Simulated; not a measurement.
# SiO2 (Cristobalite): band edges, effective masses and transport

Aim: where do the bands of SiO2 (Cristobalite) have their extrema, how heavy are electrons and holes, and what Seebeck coefficient follows?

Main program and level: unnamed code; DFT PBEsol, scalar-relativistic, plane waves, PAW; PAW set soft_1.

The database entry behind the starting cell lists a temperature of 340 K, so it need not match the best structure at ambient conditions.

## 1. The structure

It takes space group P4_12_12 (No. 92, tetragonal). Conventional cell: a = 4.982 Å, b = 4.982 Å, c = 6.963 Å, α = 90.00°, β = 90.00°, γ = 90.00°. Nearest to Si lie 4 O at 1.60 to 1.61 Å. O has 2 Si at 1.60 to 1.61 Å nearest. Farther neighbours and most contacts between anions are not listed.

## 2. A first look on a coarse mesh

A cheap first run: it tells metal from semiconductor and sets the mesh and the occupations of what follows.

Input file input.yaml:

```yaml
crystal:
  lattice:
    - [4.982, 0.0, 0.0]
    - [0.0, 4.982, 0.0]
    - [0.0, 0.0, 6.963]
  atoms:
    - { symbol: Si, position: [0.29897, 0.29897, 0.0] }
    - { symbol: Si, position: [0.20103, 0.79897, 0.25] }
    - { symbol: Si, position: [0.70103, 0.70103, 0.5] }
    - { symbol: Si, position: [0.79897, 0.20103, 0.75] }
    - { symbol: O, position: [0.23989, 0.10347, 0.17813] }
    - { symbol: O, position: [0.39653, 0.73989, 0.42813] }
    - { symbol: O, position: [0.76011, 0.89653, 0.67813] }
    - { symbol: O, position: [0.60347, 0.26011, 0.92813] }
    - { symbol: O, position: [0.73989, 0.39653, 0.57187] }
    - { symbol: O, position: [0.89653, 0.76011, 0.32187] }
    - { symbol: O, position: [0.26011, 0.60347, 0.07187] }
    - { symbol: O, position: [0.10347, 0.23989, 0.82187] }
kpoints:
  mp_grid: { grid: [4, 4, 4] }
hamiltonian:
  xc: pbesol
  pseudopotentials: { kind: paw, paw: { folder: soft_1 }, xc_functional: pbe }
scf:
  occupations: { method: gaussian, width: 0.1 }
output:
  forces: true
  stress: true
  eigenvalues: true
basis:
  ecutwfc: 600.0
```

The run is started by

```console
> dft run input.yaml --threads 4 --pin off --max-ram 16384MiB --backend cpu --events-out ev --progress --plain --runs-dir out
```

Numbers of over 12 decimals in the logs are rounded to 6 here.

Output:

```text
Engine: dft, aarch64-unknown-linux-gnu
Pseudopotentials: kind: paw
Pseudopotential: Si, paw, valence charge 4, recommended cutoff 420 eV (normal), soft_1/Si.paw
Pseudopotential: O, paw, valence charge 6, recommended cutoff 420 eV (normal), soft_1/O.paw
Functional definition: PBEsol
  exchange = pbesol_x
  correlation = pbesol_c
Crystal: 12 atoms, lattice volume = 172.824 Å³
Basis set: ecut = 600 eV, 5739 PW (Γ), exchange–correlation on 80×80×120 points (8 copies of the dense FFT grid, shifted against one another)
Bands: 44, of which v1, the nominal top of the filled ones, is band 32 counted from 1 (31 counted from 0)
Symmetry: 8 space group operations
Space group: P41212 (ITA 92), of the structure as read, at distance tolerance 5.6e-5 Å
k-points: 18 of 64
Non-local potential: Si, projectors of the file, l = 0: 2, l = 1: 2, l = 2: 1
Non-local potential: O, projectors of the file, l = 0: 2, l = 1: 2, l = 2: 1
PAW form: soft (Blöchl's): semilocal exchange-correlation on the pseudo side does not see the compensation charge
PAW frozen core: Si, regenerated for the run's functional, and the local potential with it (the file was generated under x = pbe(κ = 0.804, μ = 0.219515), c = pbe(β = 0.066725))
PAW frozen core: O, regenerated for the run's functional, and the local potential with it (the file was generated under x = pbe(κ = 0.804, μ = 0.219515), c = pbe(β = 0.066725))
PAW one-centre angular grid: Si, 110 points (default); XC on 64 Gauss nodes
PAW one-centre angular grid: O, 110 points (default); XC on 64 Gauss nodes
Initial density: superposition of atomic densities (chi_scale 0.1, normalization cell, long waves kept (reshape's long-wave potential 0.00 eV rms))
Initial wavefunctions: pseudopotential atomic-orbital guess
Functional: x = pbesol(κ = 0.804, μ = 0.123457), c = pbesol(β = 0.046)
SCF iter   1: F=—  HF=-6992.829125 eV  |F-HF|=—  |Δ(HF+E_count)|=         —  Δρ=1.19e-1  dr2=2.21e1  ethr=3.10e-3  ⟨swp⟩=7.5  Hψ=4100  notcnv=0  defer=13
preconditioner: auto → Resta (q_TF=auto, 2.312 Å⁻¹)  ε∞=2.6  [insulator: Δε(μ)=7.209 eV  Ē_g=17.974 eV  σ=0.100 eV  W_gap=1.00  n_scr=36 (ndim 8)  ℏωp=22.6 eV  f_vac=0.116  D(μ)=0.00/eV (n_scr^D=0)  ε∞_Penn≈2.6]
SCF iter   2: F=—  HF=-6986.639371 eV  |F-HF|=—  |Δ(HF+E_count)|=    6.19e0  Δρ=4.11e-2  dr2=1.24e0  ethr=3.10e-3  ⟨swp⟩=5.0  Hψ=2179  notcnv=0  defer=106
SCF iter   3: F=—  HF=-6986.491930 eV  |F-HF|=—  |Δ(HF+E_count)|=   1.47e-1  Δρ=1.98e-2  dr2=3.90e-1  ethr=1.93e-3  ⟨swp⟩=2.0  Hψ=795  notcnv=0  defer=52
automatic band count: iteration 3 solves 41 bands in place of 44: the levels show a gap, and the empty bands left out lie too high to hold charge; the band table lists the bands solved (type scf.n_extra_bands for more)
SCF iter   4: F=—  HF=-6986.485371 eV  |F-HF|=—  |Δ(HF+E_count)|=   6.56e-3  Δρ=1.69e-3  dr2=4.93e-3  ethr=6.09e-4  ⟨swp⟩=3.0  Hψ=1372  notcnv=0  defer=52
SCF iter   5: F=—  HF=-6986.494201 eV  |F-HF|=—  |Δ(HF+E_count)|=   8.83e-3  Δρ=5.82e-4  dr2=3.82e-4  ethr=7.70e-6  ⟨swp⟩=2.0  Hψ=1303  notcnv=0  defer=53
SCF iter   6: F=—  HF=-6986.494407 eV  |F-HF|=—  |Δ(HF+E_count)|=   2.06e-4  Δρ=6.85e-5  dr2=9.96e-6  ethr=5.97e-7  ⟨swp⟩=2.1  Hψ=1138  notcnv=0  defer=35
automatic band count: iteration 6 solves 40 bands in place of 41: the levels show a gap, and the empty bands left out lie too high to hold charge; the band table lists the bands solved (type scf.n_extra_bands for more)
SCF iter   7: F=—  HF=-6986.494307 eV  |F-HF|=—  |Δ(HF+E_count)|=   9.96e-5  Δρ=1.18e-5  dr2=2.16e-7  ethr=1.56e-8  ⟨swp⟩=2.0  Hψ=1279  notcnv=0  defer=35
SCF iter   8: F=-6986.494308 eV  HF=-6986.494308 eV  |F-HF|=1.90e-8  |Δ(HF+E_count)|=   8.97e-7  Δρ=3.49e-6  dr2=1.49e-8  ethr=1.56e-10  ⟨swp⟩=13.6  Hψ=4225  notcnv=0
SCF 1 converged in 8 iterations: F = -6986.494308 eV  dr2 = 1.49e-8
  greatest PAW one-centre occupation: 0.860 electrons in one spin orbital (limit 2), on the O atom at site 5 (counted from 0), in its partial waves of l = 0
SCF converged after 8 iterations
Free energy (F): -6986.494308 eV
Harris-Foulkes:  -6986.494308 eV  (|F-HF|=1.90e-8)
Internal energy: -6986.494308 eV  (E = F + TS)
E sigma→0 (E₀):  -6986.494308 eV
Fermi energy:    4.100404 eV
--- Per-component energies (eV) ---
  E_band       = -364.286358
  E_kinetic    = 1554.176913
  E_local      = -4510.880917  (includes V_loc(G=0)·N_el)
  E_nonlocal   = 512.963075
  E_hartree    = 1684.721343
  E_xc         = -794.379003
  E_vxc        = -923.464377  (∫ρ·V_xc dr)
  E_paw        = -3257.676485  (= ΣΔE_a)
  E_vpaw       = -366.520159  (= ΣTr[D̂ρ^β])
  E_aug_tail   = 0.001632  (compensation charges beyond the density's cutoff)
  E_ewald      = -2175.829413
  E_core_change = 0.408546  (= ΣΔE_core)
  E_smearing   = -0.000000  (= −TS)
  E_closure    = 0.000000  (closes the sum)
  Σ components = -6986.494308   (vs F -6986.494308, Δ=0.00e0)
--- Forces (eV/Å), atoms counted from 1 ---
  atom   1  Si     0.09188936     0.09188936     0.00000000
  atom   2  Si    -0.09188936     0.09188936    -0.00000000
  atom   3  Si    -0.09188936    -0.09188936     0.00000000
  atom   4  Si     0.09188936    -0.09188936    -0.00000000
  atom   5  O     -0.06752766     0.03060426     0.30103622
  atom   6  O     -0.03060426    -0.06752766     0.30103622
  atom   7  O      0.06752766    -0.03060426     0.30103622
  atom   8  O      0.03060426     0.06752766     0.30103622
  atom   9  O     -0.06752766    -0.03060426    -0.30103622
  atom  10  O     -0.03060426     0.06752766    -0.30103622
  atom  11  O      0.06752766     0.03060426    -0.30103622
  atom  12  O      0.03060426    -0.06752766    -0.30103622
  max |Σ_I F_I| component: 2.78e-17 eV/Å
--- Stress (GPa, compression-positive) ---
        3.818059       0.000000      -0.000000
        0.000000       3.818059      -0.000000
       -0.000000      -0.000000       4.488593
  P = ⅓ Tr σ = 4.0416 GPa (40.416 kbar)
--- Band table (eV; the first three rows and the last of 18) ---
  k-point 0: bands = [... 28 lower, 0.5846, 0.9738, 0.9738, 1.2437, 6.9571, 10.0196, 10.0196, 10.4414, ... 4 higher]
  k-point 1: bands = [... 28 lower, 0.6303, 0.7813, 0.9408, 1.1277, 7.3019, 9.2949, 10.2114, 10.5473, ... 4 higher]
  k-point 2: bands = [... 28 lower, 0.7308, 0.7308, 0.8469, 0.8469, 8.1905, 8.1905, 10.6259, 10.6259, ... 4 higher]
  k-point 17: bands = [... 28 lower, 0.6032, 0.6032, 0.6032, 0.6032, 10.4676, 10.4676, 10.4676, 10.4676, ... 4 higher]
```

Elapsed: 5.1 s, on 4 threads of Arm Neoverse V1, shared host; peak memory 0.61 GiB; 18 s of CPU time.

The column dr2 measures how far the density is from self-consistency, as an energy; F and HF (Harris–Foulkes) agree once it is small.

A gap read on the k-mesh alone can miss the band edges.

Numbers from this step:

| Property | Result |
| --- | --- |
| free energy | -6986.4943 eV |
| pressure | 4.042 GPa |
| energy per atom | -582.2079 eV |
| volume per atom | 14.40 Å³/atom |
| VBM k | 0, 0, 0 |
| CBM k | 0, 0, 0 |
| gap on the ground-state mesh | 5.713 eV |
| direct gap on the ground-state mesh | 5.713 eV |

Force by atom:

```
atom  x (eV/Å)  y (eV/Å)  z (eV/Å)   size
 Si1     0.092     0.092     0.000  0.130
 Si2    -0.092     0.092     0.000  0.130
 Si3    -0.092    -0.092     0.000  0.130
 Si4     0.092    -0.092     0.000  0.130
  O5    -0.068     0.031     0.301  0.310
  O6    -0.031    -0.068     0.301  0.310
  O7     0.068    -0.031     0.301  0.310
  O8     0.031     0.068     0.301  0.310
  O9    -0.068    -0.031    -0.301  0.310
 O10    -0.031     0.068    -0.301  0.310
 O11     0.068     0.031    -0.301  0.310
 O12     0.031    -0.068    -0.301  0.310
```

The cell starts compressed (4.0 GPa), and the mesh shows a gap of 5.71 eV.

[end of part 1 of 4]

[Launcher and loader lines and one remark on files are left out of these logs.]

[Logs are printed without paths, hosts, clocks, repeated set-up lines and the standing remarks that a program may print on its own settings, such as how far it seeks lower states.]

[Hosts, paths, dates, database ids (printed as entryN), source tags and the programs' standing remarks are cut or masked in the printed files.]
